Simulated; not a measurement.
# TiS2 (P-3m1): phonons and vibrational spectra, part 2 of 2

Aim: the vibrations of TiS2 (P-3m1), their spectra, and whether the structure is stable.

DFT PBEsol, scalar-relativistic, plane waves, PAW.

So far: Starting point; Relaxation; Relaxing to small forces for the phonons. The relaxed cell has a = 3.352, c = 5.637 Å (conventional setting).

The database entry behind the starting cell is an old determination (1949), so it need not match the best structure at ambient conditions.

## 3. Relaxing to small forces for the phonons (continued)

Step by step:

| step | energy less that of the first step (eV) | largest force component (eV/Å) | pressure (GPa) | volume (Å³) |
| --- | --- | --- | --- | --- |
| 1 | 0.0000 | 0.0028 | -0.01 | 54.89 |
| 2 | 0.0000 | 0.0013 | -0.01 | 54.88 |
| 3 | 0.0000 | 0.0000 | 0.00 | 54.85 |
| 4* | 0.0000 | 0.0000 | 0.00 | 54.85 |

Relaxation steps marked * repeat the geometry before them on a plane-wave basis chosen anew for their cell, so energy and pressure can jump there.

Forces are held to the 12 operations that the run works with; a distortion that breaks them can't arise in this run.

```
conventional cell, symmetrised  before  after  change
                         a (Å)   3.351  3.352  +0.0 %
                         b (Å)   3.351  3.352  +0.0 %
                         c (Å)   5.643  5.637  -0.1 %
              volume (Å³/atom)   18.30  18.28  -0.1 %
```

The relaxed structure:

```xyz
3
Lattice="3.3519 0.0000 0.0000 -1.6759 2.9028 0.0000 0.0000 0.0000 5.6369" Properties=species:S:1:pos:R:3 pbc="T T T"
Ti    0.0000    0.0000    0.0000
S     0.0000    1.9352    1.4239
S     1.6759    0.9676    4.2129
```

This step gave:

```yaml
pressure: -1.86e-4 GPa
volume_per_atom: 18.28 Å³
```

The largest force component left is 0.017 meV/Å and the pressure is 0.000 GPa, within the tolerances set. The cell now holds 18.28 Å³/atom.

## 4. Modes at Γ

The zone centre is the only wavevector solved here; it holds the modes that light can see, as far as symmetry allows. No field response is asked, since the mesh shows no gap.

File input.yaml:

```yaml
crystal:
  lattice:
    - [3.3518576868, 0.0, 0.0]
    - [-1.6759288434, 2.9027939067, 0.0]
    - [0.0, 0.0, 5.6368533312]
  atoms:
    - { symbol: Ti, position: [0.0, 0.0, 0.0] }
    - { symbol: S, position: [0.3333333333, 0.6666666667, 0.252611945] }
    - { symbol: S, position: [0.6666666667, 0.3333333333, 0.747388055] }
kpoints:
  mp_grid: { grid: [15, 15, 8] }
hamiltonian:
  xc: pbesol
scf:
  occupations: { method: methfessel_paxton, width: 0.15 }
output:
  eigenvalues: true
phonons:
  method: dfpt
```

The run is started by

```
$ dft run input.yaml --threads 4 --pin off --max-ram 7168MiB --backend cpu --events-out ev --progress --plain --runs-dir out
```

Numbers of over 12 decimals in the logs are rounded to 6 here.

What it wrote:

```text
[...]
Crystal: 3 atoms, lattice volume = 54.845 Å³
Basis set: ecut = 420 eV, 1099 PW (Γ), exchange–correlation on 48×48×80 points (8 copies of the dense FFT grid, shifted against one another)
Bands: 16, of which v1, the nominal top of the filled ones, is band 12 counted from 1 (11 counted from 0)
Symmetry: 12 space group operations
k-points: 488 of 1800 (irreducible under 2 space group operations, time reversal used)
[...]
SCF iter   1: F=—  HF=-4247.750574 eV  |F-HF|=—  |Δ(HF+E_count)|=         —  Δρ=4.72e-3  dr2=1.29e-2  ethr=1.77e-3  ⟨swp⟩=5.0  Hψ=40258  notcnv=0
[...]
SCF iter  10: F=-4247.746735 eV  HF=-4247.746735 eV  |F-HF|=9.09e-13  |Δ(HF+E_count)|=  5.46e-12  S|Δr|=    0.00e0  Δρ=4.92e-8  dr2=1.96e-12  ethr=1.00e-12  ⟨swp⟩=5.0  Hψ=31333  notcnv=0
SCF 1 converged in 10 iterations: F = -4247.746735 eV  dr2 = 1.96e-12
[...]
DFPT response loops at Γ: preconditioner auto → Kerker (q_TF=auto, 2.377 Å⁻¹) (partly filled bands, converged f_vac=0.004); β = 1.00, the filter's whole step (`scf.mixing.beta` (0.50) is not read by the response loops under this deck's `scf.mixing.preconditioner`; to damp them name `kerker` or `kerker_dos`, under which they read `scf.mixing.beta`, and type it under 1.00, their step now; both keys bind the ground state too); Broyden in place of MSR1
SCF converged after 10 iterations
[...]
Free energy (F): -4247.746735 eV
[...]
Internal energy: -4247.747553 eV  (E = F + TS)
E sigma→0 (E₀):  -4247.746940 eV
Entropy (-TS):   0.000818 eV (0.273 meV/atom)
Fermi energy:    8.314658 eV
[...]
--- Band table (eV; the first three rows and the last of 488) ---
  k-point 0: bands = [... 8 lower, 5.5626, 8.3474, 8.5370, 8.5370, 8.8649, 8.8649, 9.1906, 11.9470]
  k-point 1: bands = [... 8 lower, 5.5695, 7.8896, 8.5059, 8.5059, 8.8624, 8.8624, 9.4412, 11.9981]
  k-point 2: bands = [... 8 lower, 5.5866, 7.0579, 8.4337, 8.4337, 8.8551, 8.8551, 9.7207, 12.1216]
  k-point 487: bands = [... 8 lower, 4.9610, 5.2573, 5.6921, 6.5097, 9.3566, 10.0009, 10.2687, 11.3343]
--- Phonons (Γ-DFPT): 4 representative perturbations + reference, on 488 of 1800 k-points (Σ response iterations 12) ---
  k mesh reduced under 2 symmetry operations, with k and −k counted as one. Each operation leaves every solved perturbation unchanged. A smaller set is not used because it would not reduce the number of displacements times k-points to solve
  ASR residual: 9.228e-6 → 0.000e0 eV/Å²; symmetrization residual: 3.186e-6 eV/Å²
  ASR residual per site (eV/Å²): 4.57e-6 9.23e-6 9.23e-6
  Γ frequencies (cm⁻¹): 0.00 0.00 0.00 178.01 178.01 242.35 242.35 332.65 374.70
  non-analytic LO–TO correction: not included (Born effective charges unavailable; polar crystals: no LO–TO splitting at Γ)
```

Elapsed: 38 s, on 4 threads of Arm Neoverse V2, shared host; peak memory 1.5 GiB.

This step gave:

| Quantity | Value |
| --- | --- |
| sum-rule residual before enforcement | 9.23e-6 eV/Å² |
| point group | -3m |
| highest optical mode at the zone centre (no LO-TO term) | 374.7 cm⁻¹ |
| lowest optical zone-centre mode | 178.0 cm⁻¹ |

Patterns of degenerate modes are one choice out of their space. Modes at Γ, with each element's share of the kinetic energy:

| mode | frequency (cm⁻¹) | symmetry | Ti % | S % |
| --- | --- | --- | --- | --- |
| 1 | 0.0 | acoustic | 43 | 57 |
| 2 | 0.0 | acoustic | 43 | 57 |
| 3 | 0.0 | acoustic | 43 | 57 |
| 4 | 178.0 | Eu | 57 | 43 |
| 5 | 178.0 | Eu | 57 | 43 |
| 6 | 242.3 | Eg | 0 | 100 |
| 7 | 242.3 | Eg | 0 | 100 |
| 8 | 332.6 | A1g | 0 | 100 |
| 9 | 374.7 | A2u | 57 | 43 |

Displacements in mode 5 (178.0 cm⁻¹), the largest set to 1:
```
Ti1  0.27  1.00  0.00
S2  -0.20 -0.75  0.00
S3  -0.20 -0.75  0.00
```

Displacements in mode 6 (242.3 cm⁻¹), the largest set to 1:
```
Ti1  0.00  0.00  0.00
S2  -0.09  1.00  0.00
S3   0.09 -1.00  0.00
```

Before it was imposed, the acoustic sum rule was missed by 9.2e-6 eV/Å². Small misses are needed for a sound result but don't prove that mesh and cutoff are converged. The lowest optical mode is real, 178 cm⁻¹.

## 5. Results

```
space group after relaxation (within 0.01 Å)            : P-3m1
volume per atom                                         : 18.3 Å³
electronic character                                    : no gap on this mesh
highest optical mode at the zone centre (no LO-TO term) : 375 cm⁻¹
lowest optical zone-centre mode                         : 178 cm⁻¹
imaginary modes at Γ (the only wavevector solved)       : none
```

What this shows: The structure is stable against zone-centre distortions, since no mode there is imaginary; other wavevectors were not solved, so zone-boundary instabilities are untested. The optical modes at Γ span 178 to 375 cm⁻¹. No dispersion was computed. With no gap, or one that is small against the smearing, the frequencies hang on the k mesh and the smearing, most of all near Kohn anomalies. A semilocal functional can close a gap that the real compound would have, so the metallic treatment may be an artefact of the level. These are harmonic frequencies at zero temperature: anharmonic shifts, linewidths and thermal expansion are left out.

[Logs are printed without paths, hosts, clocks, repeated set-up lines and the standing remarks that a program may print on its own settings, such as how far it seeks lower states.]

[Hosts, paths, dates, database ids (printed as entryN), source tags and the programs' standing remarks are cut or masked in the printed files.]
